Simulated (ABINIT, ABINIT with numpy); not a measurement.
# Calculated records

```
Zero-point renormalisation of the gap of TlBr by perturbation theory
1.0
     3.84687    0.00000    0.00000
     0.00000    3.84687    0.00000
     0.00000    0.00000    3.84687
Tl Br
1 1
Direct
  0.00000 0.00000 0.00000
  0.50000 0.50000 0.50000
# method: DFT LDA, scalar-relativistic, plane waves, PseudoDojo norm-conserving pseudopotentials
# program: ABINIT 10.8.3 and ABINIT with numpy post-processing
# settings of one run: cutoff 31 Ha, 4×4×4 k-mesh, fixed occupations
# cost: 12 runs, 17 min in all on 4 MPI ranks of Arm Neoverse V1, shared host (the runs of this entry)
# notes: The program’s warnings: For k-point number: 1,
 and nkpt*nsppol (10) is not a multiple of nproc spkpt (4)
. The last refinement of the mesh changed the shift by +44 meV, so the sum is not converged. The Fröhlich pole makes the plain sum converge as a + b/N at large N. The last two meshes, N = 16 and 24, extrapolate to a = -20 meV, against -14 meV with the analytic term on the densest mesh; coarser meshes do not yet follow the law. Thermal expansion and anharmonic terms are left out, and cutoffs and meshes are modest. Spin–orbit coupling is left out, which can shift and split bands of the heavier elements.
# Kohn–Sham gap: 1.38 eV
# zero-point shift of the gap, 4×4×4 wavevectors: -191 meV on the mass shell, -188 meV linearised
# zero-point shift of the gap, 8×8×8 wavevectors: -101 meV on the mass shell, -100 meV linearised
# zero-point shift of the gap, 16×16×16 wavevectors: -58 meV on the mass shell, -56 meV linearised
# zero-point shift of the gap, 24×24×24 wavevectors: -14 meV on the mass shell, -12 meV linearised
# shift at 300 K, densest mesh: -87 meV
```

[Launcher and loader lines and one remark on files are left out of these logs.]

[Logs are printed without paths, hosts, clocks, repeated set-up lines and the standing remarks that a program may print on its own settings, such as how far it seeks lower states.]

[Hosts, paths, dates, database ids (printed as entryN), source tags and the programs' standing remarks are cut or masked in the printed files.]
